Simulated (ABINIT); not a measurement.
An input for ABINIT 10.8.3 (RbPbCl3 (Pm-3m)):

```
acell 3*1.0 Angstrom
rprim 
  5.723076000000 0.000000000000 0.000000000000
  0.000000000000 5.723076000000 0.000000000000
  0.000000000000 0.000000000000 5.723076000000
ntypat 3
znucl 37 82 17
natom 5
typat 1 2 3 3 3
xred 
  0.500000000000 0.500000000000 0.500000000000
  -0.000000000000 -0.000000000000 -0.000000000000
  0.500000000000 -0.000000000000 -0.000000000000
  -0.000000000000 0.500000000000 -0.000000000000
  -0.000000000000 -0.000000000000 0.500000000000
pp_dirpath "pseudos"
pseudos "Rb.upf, Pb.upf, Cl.upf"
ecut 24
ngkpt 2 2 2
nshiftk 1
shiftk 0 0 0
kptopt 1
chksymbreak 0
iscf -2
irdden 1
istwfk *1
nband 93
nbdbuf 8
tolwfr 1e-09
nstep 60
prtvol 0
indata_prefix "in"
outdata_prefix "out"
tmpdata_prefix "tmp"
```

```sh
OMP_NUM_THREADS=1 mpirun -n 4 abinit run.abi > log
```

Q: How long will it take on 4 MPI ranks of Arm Neoverse V2, shared host, and how much memory?

It took 23 s; on shared hardware allow 12 s to 47 s. Peak host memory was 0.35 GiB.

[Paths, hosts, dates, memory and timing lines, banners, echoed tables and standing remarks are left out of the program output.]

[Logs are printed without paths, hosts, clocks, repeated set-up lines and the standing remarks that a program may print on its own settings, such as how far it seeks lower states.]

[Runs of the session that timed out or met a known fault of the program may be left out.]

[Hosts, paths, dates, database ids (printed as entryN), source tags and the programs' standing remarks are cut or masked in the printed files.]

[G0W0 gaps are taken among the corrected bands and points alone; a level outside them can change the order at an edge.]

[Where the unnamed code stands beside ABINIT at settings called matched, ABINIT's density can come from a denser mesh and the files from another edition; pairs whose starting gaps differed by over 0.03 eV were left out, so agreement reads better than it is.]
